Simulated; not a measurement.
# AlCo3C (Pm-3m): heat capacity C_V against temperature, fitted and tested on a withheld row

System: AlCo3C (Pm-3m), 1 Al, 3 Co and 1 C in the cell. Cell as run: a = 3.678, b = 3.678, c = 3.678 Å, angles 90.0, 90.0, 90.0°, 5 atoms. From the study “AlCo3C (Pm-3m): phonons and vibrational spectra”.

Method: DFT PBEsol, scalar-relativistic, plane waves, PAW; PAW set soft_1. Settings shared by all rows: cutoff 420 eV, 12×12×12 k-mesh, 4×4×4 q-mesh, Methfessel-Paxton occupations, smearing width 0.2 eV, PAW set soft 1. This run has no spin polarisation, although Co can carry a moment. The phonon runs are without spin polarisation, although Co often carries a moment. These are harmonic frequencies at zero temperature: anharmonic shifts, linewidths and thermal expansion are left out.

Harmonic thermodynamic functions per atom, from the density of states. Interpolated from a 4×4×4 q mesh.

Results; the value marked ? is withheld:

| temperature (K) | heat capacity C_V (J/mol-atom/K) |
| --- | --- |
| 0 | 0.00 |
| 50 | 3.16 |
| 100 | 9.90 |
| 200 | 16.89 |
| 300 | 20.04 |
| 400 | 21.74 |
| 500 | 22.73 |
| 600 | 23.33 |
| 700 | 23.72 |
| 800 | ? |
| 900 | 24.18 |
| 1000 | 24.32 |

Q: Fit the rows given and predict the heat capacity C_V at temperature = 800 K.

**Law.** At high temperature the harmonic heat capacity approaches 3R as C_V = 3R (1 − Θ²/20T² + b/T⁴), a parabola in 1/T², with Θ the second-moment Debye temperature. Only rows above 0.85 × 3R are used. In symbols, C_V = c0 + c1 w + c2 w², w = 10⁴/T², with heat capacity C_V in J/mol-atom/K.

**Fit.** Least squares on 6 rows gives c0 = 24.9191, c1 = -62.1175 and c2 = 180.446.

| temperature (K) | w | computed | fit | computed − fit |
| --- | --- | --- | --- | --- |
| 400 | 0.0625 | 21.74 | 21.742 | -0.002 |
| 500 | 0.04 | 22.73 | 22.723 | 0.007 |
| 600 | 0.027778 | 23.33 | 23.333 | -0.003 |
| 700 | 0.020408 | 23.72 | 23.727 | -0.007 |
| 900 | 0.012346 | 24.18 | 24.180 | 0.000 |
| 1000 | 0.01 | 24.32 | 24.316 | 0.004 |

The intercept, 24.92, stands against 3R = 24.94 J/(mol K). From the linear term, Θ = √(−20 × 10⁴ c1 / c0) = 706 K.

**Prediction.** At temperature = 800 K, w = 0.015625, so the law predicts 23.993 J/mol-atom/K. The computed value is 23.99 J/mol-atom/K, within one unit of its last digit of the prediction. The row lies between fitted rows, so this is an interpolation. The miss is of the size of the rounding of the printed values.

Run time: 37 min on 4 threads of Arm Neoverse V2, shared host (DFPT phonons, PBEsol, AlCo3C, 5 atoms, k-mesh 12×12×12, cutoff 420 eV, q-mesh 4×4×4).

[Hosts, paths, dates, database ids (printed as entryN), source tags and the programs' standing remarks are cut or masked in the printed files.]
